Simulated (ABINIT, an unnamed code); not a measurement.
# AlHO2 (Pnnm): G0W0 with ABINIT, start to end, part 2 of 3

Wanted: ground state, empty states, screening and self-energy for AlHO2 (Pnnm).

ABINIT 10.8.3; LDA and many-body steps on it, plane waves. Known limits of the many-body steps: not at the basis limit; coarse k mesh.

So far. Step 2 (Ground state): The gap is direct, at Γ.

### Step 3. Bands along the symmetry lines

Level of this step: DFT, LDA, plane waves, norm-conserving pseudopotentials (ABINIT).

Levels along a band path, at the cheap level, show where the edges lie and whether the meshes to come will hold them.

The input, run.abi:

```
acell 3*1.0 Angstrom
rprim 
  4.186247000000 0.000000000000 0.000000000000
  0.000000000000 4.734166000000 0.000000000000
  0.000000000000 0.000000000000 2.862746000000
ntypat 3
znucl 13 1 8
natom 8
typat 1 1 2 2 3 3 3 3
xred 
  0.500000000000 0.500000000000 0.500000000000
  0.000000000000 -0.000000000000 0.000000000000
  0.500000000000 -0.000000000000 0.500000000000
  0.000000000000 0.500000000000 0.000000000000
  0.739083000000 0.145168000000 0.500000000000
  0.260917000000 0.854832000000 0.500000000000
  0.760917000000 0.645168000000 0.000000000000
  0.239083000000 0.354832000000 0.000000000000
pp_dirpath "pseudos"
pseudos "Al.upf, H.upf, O.upf"
ecut 36
iscf -2
irdden 1
kptopt 0
nkpt 52
kpt 
  0.00000000 0.00000000 0.00000000
  0.12500000 0.00000000 0.00000000
  0.25000000 0.00000000 0.00000000
  0.37500000 0.00000000 0.00000000
  0.50000000 0.00000000 0.00000000
  0.50000000 0.12500000 0.00000000
  0.50000000 0.25000000 0.00000000
  0.50000000 0.37500000 0.00000000
  0.50000000 0.50000000 0.00000000
  0.37500000 0.50000000 0.00000000
  0.25000000 0.50000000 0.00000000
  0.12500000 0.50000000 0.00000000
  0.00000000 0.50000000 0.00000000
  0.00000000 0.37500000 0.00000000
  0.00000000 0.25000000 0.00000000
  0.00000000 0.12500000 0.00000000
  0.00000000 0.00000000 0.00000000
  0.00000000 0.00000000 0.12500000
  0.00000000 0.00000000 0.25000000
  0.00000000 0.00000000 0.37500000
  0.00000000 0.00000000 0.50000000
  0.12500000 0.00000000 0.50000000
  0.25000000 0.00000000 0.50000000
  0.37500000 0.00000000 0.50000000
  0.50000000 0.00000000 0.50000000
  0.50000000 0.12500000 0.50000000
  0.50000000 0.25000000 0.50000000
  0.50000000 0.37500000 0.50000000
  0.50000000 0.50000000 0.50000000
  0.37500000 0.50000000 0.50000000
  0.25000000 0.50000000 0.50000000
  0.12500000 0.50000000 0.50000000
  0.00000000 0.50000000 0.50000000
  0.00000000 0.37500000 0.50000000
  0.00000000 0.25000000 0.50000000
  0.00000000 0.12500000 0.50000000
  0.00000000 0.00000000 0.50000000
  0.50000000 0.00000000 0.00000000
  0.50000000 0.00000000 0.12500000
  0.50000000 0.00000000 0.25000000
  0.50000000 0.00000000 0.37500000
  0.50000000 0.00000000 0.50000000
  0.00000000 0.50000000 0.00000000
  0.00000000 0.50000000 0.12500000
  0.00000000 0.50000000 0.25000000
  0.00000000 0.50000000 0.37500000
  0.00000000 0.50000000 0.50000000
  0.50000000 0.50000000 0.00000000
  0.50000000 0.50000000 0.12500000
  0.50000000 0.50000000 0.25000000
  0.50000000 0.50000000 0.37500000
  0.50000000 0.50000000 0.50000000
istwfk *1
nband 23
nbdbuf 2
tolwfr 1e-08
nstep 40
prtwf 0
prtvol 0
indata_prefix "in"
outdata_prefix "out"
tmpdata_prefix "tmp"
```

Started as:

```
OMP_NUM_THREADS=1 mpirun -n 4 abinit run.abi > log
```

Numbers of over 12 decimals in the logs are rounded to 6 here.

The program printed:

```text
.Version 10.8.3 of ABINIT. v10.8.2 released Aug 2026.

 Symmetries : space group Pn n m (# 58); Bravais oP (primitive ortho.)
[... echo of the input left out ...]
== DATASET  1 ==================================================================
-   mpi_nproc: 4, omp_nthreads: 1 (-1 if OMP is not activated)

--- !DatasetInfo
iteration_state: {dtset: 1, }
dimensions: {natom: 8, nkpt: 52, mband: 23, nsppol: 1, nspinor: 1, nspden: 1, mpw: 3976, }
cutoff_energies: {ecut:  36.0, pawecutdg:  -1.0, }
electrons: {nelect:   3.20000000E+01, charge:   0.00000000E+00, occopt:   1.00000000E+00, tsmear:   1.00000000E-02, }

 Real(R)+Recip(G) space primitive vectors, cartesian coordinates (Bohr,Bohr^-1):
 R(1)=  7.9108603  0.0000000  0.0000000  G(1)=  0.1264085  0.0000000  0.0000000
 R(2)=  0.0000000  8.9462772  0.0000000  G(2)=  0.0000000  0.1117783  0.0000000
 R(3)=  0.0000000  0.0000000  5.4098059  G(3)=  0.0000000  0.0000000  0.1848495
 Unit cell volume ucvol=  3.8286684E+02 bohr^3
 Angles (23,13,12)=  9.00000000E+01  9.00000000E+01  9.00000000E+01 degrees

 getcut: wavevector=  0.0000  0.0000  0.0000  ngfft=  45  50  30
         ecut(hartree)=     36.000   => boxcut(ratio)=   2.05316

--- Pseudopotential description ------------------------------------------------
- Al Generated using ONCVPSP code by D. R. Hamann
- 13.00000   3.00000  180309                  znucl, zion, pspdat
12 -1012 2 -1 1854                            pspcod,pspxc,lmax,lloc,mmax
     nproj     2     2     2
  pspatm : epsatm=    0.57439143
         --- l  ekb(1:nproj) -->
             0    5.725870    0.726131
             1    6.190420    0.914022
             2   -4.229503   -0.925599
 pspatm: atomic psp has been read  and splines computed

- H Generated using ONCVPSP code by D. R. Hamann
-  1.00000   1.00000  180309                  znucl, zion, pspdat
12 -1012 1 -1 1180                            pspcod,pspxc,lmax,lloc,mmax
     nproj     2     1     0
  pspatm : epsatm=    0.35439867
         --- l  ekb(1:nproj) -->
[...]
1   -0.275071
 pspatm: atomic psp has been read  and splines computed

- O Generated using ONCVPSP code by D. R. Hamann
-  8.00000   6.00000  201201                  znucl, zion, pspdat
12 -1012 2 -1 926                             pspcod,pspxc,lmax,lloc,mmax
     nproj     2     2     1
  pspatm : epsatm=    6.27558587
         --- l  ekb(1:nproj) -->
[...]
2   -1.033686
 pspatm: atomic psp has been read  and splines computed

--------------------------------------------------------------------------------

================================================================================
 prteigrs : about to open file out_EIG
 Non-SCF case, kpt    1 (  0.00000  0.00000  0.00000), residuals and eigenvalues=
  3.68E-09  8.21E-09  8.36E-09  3.57E-09  5.28E-09  2.42E-09  7.60E-09  7.18E-09
[...]
5.3587E-01  5.3587E-01  6.1092E-01  6.1092E-01  6.5586E-01

--- !ResultsGS
iteration_state: {dtset: 1, }
comment   : Summary of ground state results
lattice_vectors:
- [  7.9108603,   0.0000000,   0.0000000, ]
- [  0.0000000,   8.9462772,   0.0000000, ]
- [  0.0000000,   0.0000000,   5.4098059, ]
lattice_lengths: [   7.91086,    8.94628,    5.40981, ]
lattice_angles: [ 90.000,  90.000,  90.000, ] # degrees, (23, 13, 12)
lattice_volume:   3.8286684E+02
convergence: {deltae:  0.000E+00, res2:  0.000E+00, residm:  9.967E-09, diffor:  0.000E+00, }
etotal    :  -7.23028475E+01
entropy   :   0.00000000E+00
fermie    :   1.63308514E-01
cartesian_stress_tensor: null
pressure_GPa: null
xred      :
- [  5.0000E-01,   5.0000E-01,   5.0000E-01, Al]
- [  0.0000E+00,   0.0000E+00,   0.0000E+00, Al]
- [  5.0000E-01,   0.0000E+00,   5.0000E-01,  H]
- [  0.0000E+00,   5.0000E-01,   0.0000E+00,  H]
- [  7.3908E-01,   1.4517E-01,   5.0000E-01,  O]
- [  2.6092E-01,   8.5483E-01,   5.0000E-01,  O]
- [  7.6092E-01,   6.4517E-01,   0.0000E+00,  O]
- [  2.3908E-01,   3.5483E-01,   0.0000E+00,  O]
cartesian_forces: null
force_length_stats: {min: null, max: null, mean: null, }

 Integrated electronic density in atomic spheres:
 ------------------------------------------------
 Atom  Sphere_radius  Integrated_density
[...]
================================================================================

 ----iterations are completed or convergence reached----

 Mean square residual over all n,k,spin=   58.378E-10; max=  99.667E-10
 reduced coordinates (array xred) for    8 atoms
[...]
0.760917000000      0.645168000000      0.000000000000
       0.239083000000      0.354832000000      0.000000000000

 cartesian coordinates (angstrom) at end:
    1      2.093123     2.367083     1.431373
    2      0.000000     0.000000     0.000000
    3      2.093123     0.000000     1.431373
[...]
7      3.185387     3.054332     0.000000
    8      1.000860     1.679834     0.000000
 length scales=  1.889726125908  1.889726125908  1.889726125908 bohr
              =  1.000000000000  1.000000000000  1.000000000000 angstroms
 prteigrs : about to open file out_EIG
 Eigenvalues (hartree) for nkpt=  52  k points:
 kpt#   1, nband= 23, wtk=  1.00000, kpt=  0.0000  0.0000  0.0000 (reduced coord)
[...]
kpt#   2, nband= 23, wtk=  1.00000, kpt=  0.1250  0.0000  0.0000 (reduced coord)
[...]
kpt#   3, nband= 23, wtk=  1.00000, kpt=  0.2500  0.0000  0.0000 (reduced coord)
[...]
kpt#  51, nband= 23, wtk=  1.00000, kpt=  0.5000  0.5000  0.3750 (reduced coord)
[...]
0.51259    0.51259    0.54313    0.54313    0.61333    0.61333    0.65629
 kpt#  52, nband= 23, wtk=  1.00000, kpt=  0.5000  0.5000  0.5000 (reduced coord)
  -0.46999   -0.46999   -0.44168   -0.44168   -0.07193   -0.07193   -0.06804   -0.06804
   0.05974    0.05974    0.08892    0.08892    0.09414    0.09414    0.12959    0.12959
   0.50575    0.50575    0.53587    0.53587    0.61092    0.61092    0.65586

== END DATASET(S) ==============================================================
================================================================================

 -outvars: echo values of variables after computation  --------
            nband          23
             nkpt          52
          spgroup          58
 [... the other variables as echoed above ...]

 Calculation completed.
```

This step gave:

```
gap                        : 5.900 eV
k of the valence top       : 0, 0, 0
k of the conduction bottom : 0, 0, 0
least direct gap           : 5.900 eV
```

The gap is 5.900 eV, as in the run before at this level.

Electronic bands along the path, in eV, zero at the top of the highest filled band:

| point | band 13 | band 14 | band 15 | band 16 | band 17 | band 18 | band 19 | band 20 |
| --- | --- | --- | --- | --- | --- | --- | --- | --- |
| Γ | -0.94 | -0.61 | -0.05 | 0.00 | 5.90 | 8.74 | 8.99 | 10.52 |
| halfway | -1.03 | -0.96 | -0.66 | -0.27 | 6.91 | 8.92 | 9.15 | 9.18 |
| X | -0.86 | -0.86 | -0.80 | -0.80 | 8.26 | 8.26 | 8.96 | 8.96 |
| halfway | -0.97 | -0.97 | -0.89 | -0.89 | 8.67 | 8.67 | 9.23 | 9.23 |
| S | -1.31 | -1.31 | -0.94 | -0.94 | 9.22 | 9.22 | 9.44 | 9.44 |
| halfway | -0.88 | -0.88 | -0.68 | -0.68 | 8.53 | 8.53 | 10.73 | 10.73 |
| Y | -0.90 | -0.90 | -0.66 | -0.66 | 8.49 | 8.49 | 10.67 | 10.67 |
| halfway | -0.85 | -0.84 | -0.55 | -0.24 | 6.82 | 9.07 | 9.81 | 10.31 |
| Γ | -0.94 | -0.61 | -0.05 | 0.00 | 5.90 | 8.74 | 8.99 | 10.52 |
| halfway | -2.14 | -1.74 | -0.52 | -0.33 | 7.94 | 10.83 | 10.95 | 10.99 |
| Z | -2.24 | -2.24 | -1.12 | -1.12 | 10.37 | 10.37 | 11.10 | 11.10 |
| halfway | -2.31 | -2.31 | -0.63 | -0.63 | 10.54 | 10.54 | 11.19 | 11.19 |
| U | -1.53 | -1.53 | -0.58 | -0.58 | 10.57 | 10.57 | 11.13 | 11.13 |
| halfway | -1.54 | -1.54 | -0.74 | -0.74 | 9.85 | 9.85 | 10.64 | 10.64 |
| R | -1.88 | -1.88 | -0.92 | -0.92 | 9.32 | 9.32 | 10.14 | 10.14 |
| halfway | -1.47 | -1.47 | -0.67 | -0.67 | 8.93 | 8.93 | 10.15 | 10.15 |
| T | -1.74 | -1.74 | -0.58 | -0.58 | 9.65 | 9.65 | 9.94 | 9.94 |
| halfway | -1.78 | -1.78 | -0.93 | -0.93 | 10.14 | 10.14 | 10.68 | 10.68 |
| Z | -2.24 | -2.24 | -1.12 | -1.12 | 10.37 | 10.37 | 11.10 | 11.10 |
| jump to X | -0.86 | -0.86 | -0.80 | -0.80 | 8.26 | 8.26 | 8.96 | 8.96 |
| halfway | -1.34 | -1.34 | -0.65 | -0.65 | 9.63 | 9.63 | 10.67 | 10.67 |
| U | -1.53 | -1.53 | -0.58 | -0.58 | 10.57 | 10.57 | 11.13 | 11.13 |
| jump to Y | -0.90 | -0.90 | -0.66 | -0.66 | 8.49 | 8.49 | 10.67 | 10.67 |
| halfway | -1.51 | -1.51 | -0.71 | -0.71 | 9.52 | 9.52 | 11.13 | 11.13 |
| T | -1.74 | -1.74 | -0.58 | -0.58 | 9.65 | 9.65 | 9.94 | 9.94 |
| jump to S | -1.31 | -1.31 | -0.94 | -0.94 | 9.22 | 9.22 | 9.44 | 9.44 |

### Step 4. Empty states on the mesh, 2×2×4 mesh, 116 bands

The sums over transitions need many empty states on a uniform mesh; this step solves for them.

The input, run.abi:

```
acell 3*1.0 Angstrom
rprim 
  4.186247000000 0.000000000000 0.000000000000
  0.000000000000 4.734166000000 0.000000000000
  0.000000000000 0.000000000000 2.862746000000
ntypat 3
znucl 13 1 8
natom 8
typat 1 1 2 2 3 3 3 3
xred 
  0.500000000000 0.500000000000 0.500000000000
  0.000000000000 -0.000000000000 0.000000000000
  0.500000000000 -0.000000000000 0.500000000000
  0.000000000000 0.500000000000 0.000000000000
  0.739083000000 0.145168000000 0.500000000000
  0.260917000000 0.854832000000 0.500000000000
  0.760917000000 0.645168000000 0.000000000000
  0.239083000000 0.354832000000 0.000000000000
pp_dirpath "pseudos"
pseudos "Al.upf, H.upf, O.upf"
ecut 36
ngkpt 2 2 4
nshiftk 1
shiftk 0 0 0
kptopt 1
chksymbreak 0
irdden 1
istwfk *1
nband 116
prtvol 0
optdriver 6
gwr_task "HDIAGO"
paral_kgb 0
occopt 1
indata_prefix "in"
outdata_prefix "out"
tmpdata_prefix "tmp"
```

The program printed:

```text
[banner, memory and clock lines left out]
.Version 10.8.3 of ABINIT. v10.8.2 released Aug 2026.

 Symmetries : space group Pn n m (# 58); Bravais oP (primitive ortho.)
[... echo of the input left out ...]
== DATASET  1 ==================================================================
-   mpi_nproc: 4, omp_nthreads: 1 (-1 if OMP is not activated)

--- !DatasetInfo
iteration_state: {dtset: 1, }
dimensions: {natom: 8, nkpt: 12, mband: 116, nsppol: 1, nspinor: 1, nspden: 1, mpw: 3976, }
cutoff_energies: {ecut:  36.0, pawecutdg:  -1.0, }
electrons: {nelect:   3.20000000E+01, charge:   0.00000000E+00, occopt:   1.00000000E+00, tsmear:   1.00000000E-02, }

.Using double precision arithmetic; gwpc =  8

- Reading GS density from: in_DEN

--- Pseudopotential description ------------------------------------------------
- Al Generated using ONCVPSP code by D. R. Hamann
- 13.00000   3.00000  180309                  znucl, zion, pspdat
12 -1012 2 -1 1854                            pspcod,pspxc,lmax,lloc,mmax
     nproj     2     2     2
  pspatm : epsatm=    0.57439143
         --- l  ekb(1:nproj) -->
             0    5.725870    0.726131
             1    6.190420    0.914022
             2   -4.229503   -0.925599
 pspatm: atomic psp has been read  and splines computed

- H Generated using ONCVPSP code by D. R. Hamann
-  1.00000   1.00000  180309                  znucl, zion, pspdat
12 -1012 1 -1 1180                            pspcod,pspxc,lmax,lloc,mmax
     nproj     2     1     0
  pspatm : epsatm=    0.35439867
         --- l  ekb(1:nproj) -->
             0   -1.665338   -0.519510
             1   -0.275071
 pspatm: atomic psp has been read  and splines computed

- O Generated using ONCVPSP code by D. R. Hamann
-  8.00000   6.00000  201201                  znucl, zion, pspdat
12 -1012 2 -1 926                             pspcod,pspxc,lmax,lloc,mmax
     nproj     2     2     1
  pspatm : epsatm=    6.27558587
         --- l  ekb(1:nproj) -->
             0    6.026028    0.816167
             1   -4.798959   -1.172522
             2   -1.033686
 pspatm: atomic psp has been read  and splines computed

   8.62717557E+02                                ecore*ucvol(ha*bohr**3)

 Total charge density [el/Bohr^3]
)     Maximum=    9.5006E-01  at reduced coord.    0.7778    0.7000    0.0000
)     Minimum=    9.6265E-04  at reduced coord.    0.0000    0.0000    0.0000
   Integrated=    3.2000E+01

 === KS gaps after direct diagonalization ===
 Direct band gap semiconductor
 Fundamental gap:     5.900 (eV)
   VBM:     4.444 (eV) at k: [ 0.0000E+00,  0.0000E+00,  0.0000E+00]
   CBM:    10.344 (eV) at k: [ 0.0000E+00,  0.0000E+00,  0.0000E+00]
 Direct gap:         5.900 (eV) at k: [ 0.0000E+00,  0.0000E+00,  0.0000E+00]

== END DATASET(S) ==============================================================

 -outvars: echo values of variables after computation  --------
           etotal      0.0000000000E+00
            nband         116
             nkpt          12
          spgroup          58
 [... the other variables as echoed above ...]

 Calculation completed.
```

This step gave:

| Quantity | Value |
| --- | --- |
| gap | 5.900 eV |
| k of the valence top | 0, 0, 0 |
| k of the conduction bottom | 0, 0, 0 |
| least direct gap | 5.900 eV |
| k points computed | 12 |
| lowest point of the top converged band, above the valence top | 69.2230 eV |

On this mesh the gap is 5.900 eV.

### Step 5. Screening, 2×2×4 mesh, 108 bands, screening to 176.9 eV

The RPA dielectric matrix is built and inverted for each q.

This step: RPA screening on LDA, plane waves, norm-conserving pseudopotentials.

Edit run.abi of step 4 so:

```diff
@@ -26,10 +26,11 @@
 chksymbreak 0
-irdden 1
 istwfk *1
-nband 116
-prtvol 0
-optdriver 6
-gwr_task "HDIAGO"
-paral_kgb 0
 occopt 1
+irdwfk 1
+optdriver 3
+nband 108
+ecuteps 6.5
+inclvkb 2
+awtr 1
+symchi 1
 indata_prefix "in"
```

The program printed:

```text
.Version 10.8.3 of ABINIT. v10.8.2 released Aug 2026.

 Symmetries : space group Pn n m (# 58); Bravais oP (primitive ortho.)
[... echo of the input left out ...]
== DATASET  1 ==================================================================
-   mpi_nproc: 4, omp_nthreads: 1 (-1 if OMP is not activated)

--- !DatasetInfo
iteration_state: {dtset: 1, }
dimensions: {natom: 8, nkpt: 12, mband: 108, nsppol: 1, nspinor: 1, nspden: 1, mpw: 3976, }
cutoff_energies: {ecut:  36.0, pawecutdg:  -1.0, }
electrons: {nelect:   3.20000000E+01, charge:   0.00000000E+00, occopt:   1.00000000E+00, tsmear:   1.00000000E-02, }

 SCREENING: Calculation of the susceptibility and dielectric matrices

 Based on a program developped by R.W. Godby, V. Olevano, G. Onida, and L. Reining.
 Incorporated in ABINIT by V. Olevano, G.-M. Rignanese, and M. Torrent.
.Using double precision arithmetic ; gwpc =  8

[... cell and pseudopotentials left out ...]
--------------------------------------------------------------------------------

 ==== K-mesh for the wavefunctions ====
 Number of points in the irreducible wedge :    12
[... list of points left out ...]
 Together with  8 symmetry operations and time-reversal symmetry
 yields    16 points in the full Brillouin Zone.

 ==== Q-mesh for the screening function ====
 Number of points in the irreducible wedge :    12
[... list of points left out ...]
 Together with  8 symmetry operations and time-reversal symmetry
 yields    16 points in the full Brillouin Zone.

 setmesh: FFT mesh size selected  =    32x   36x   24
          total number of points  =        27648

 vcoul_init : cutoff-mode = AUXILIARY_FUNCTION
 q-points for optical limit:   1
     1)      0.000010    0.000020    0.000030

- screening: taking advantage of time-reversal symmetry
- Maximum band index for partially occupied states nbvw = 16
- Remaining bands to be divided among processors   nbcw = 92
- Number of bands treated by each node ~23

 Number of electrons calculated from density =   32.0000; Expected =   32.0000
 average of density, n =  0.083580
 r_s =    1.4188
 omega_plasma =   27.8873 [eV]

 calculating chi0 at frequencies [eV] :
  1    0.000000E+00    0.000000E+00
  2    0.000000E+00    2.788732E+01

--------------------------------------------------------------------------------
  q-point number  1        q = ( 0.000000, 0.000000, 0.000000) [r.l.u.]
--------------------------------------------------------------------------------
[... chi0 elements left out ...]
 For q-point:  0.000010 0.000020 0.000030
  dielectric constant =   3.0703
  dielectric constant without local fields =   3.3113

  Average fulfillment of the sum rule on Im[epsilon] for q-point    1 :     64.42  [%]
[... wings left out ...]
  q-point number  2        q = ( 0.500000, 0.000000, 0.000000) [r.l.u.]
--------------------------------------------------------------------------------
[... chi0 elements left out ...]
  Average fulfillment of the sum rule on Im[epsilon] for q-point    2 :     71.77  [%]

 [... 10 further q-points ...]
```

Numbers from this step:

* ε∞ with local fields, on this mesh, along the program's q direction: 3.070
* the same without local fields: 3.311
* plasma frequency: 27.89 eV
* plane waves in the screening matrix: 297

Local fields lower ε∞ by 7 %. On a Γ-centred mesh this coarse the value itself is usually too large, while a short band sum pulls it down.

(Part 2 of 3 ends here.)

[Paths, hosts, dates, memory and timing lines, banners, echoed tables and standing remarks are left out of the program output.]

[Logs are printed without paths, hosts, clocks, repeated set-up lines and the standing remarks that a program may print on its own settings, such as how far it seeks lower states.]

[Runs of the session that timed out or met a known fault of the program may be left out.]

[Hosts, paths, dates, database ids (printed as entryN), source tags and the programs' standing remarks are cut or masked in the printed files.]

[G0W0 gaps are taken among the corrected bands and points alone; a level outside them can change the order at an edge.]

[Where the unnamed code stands beside ABINIT at settings called matched, ABINIT's density can come from a denser mesh and the files from another edition; pairs whose starting gaps differed by over 0.03 eV were left out, so agreement reads better than it is.]
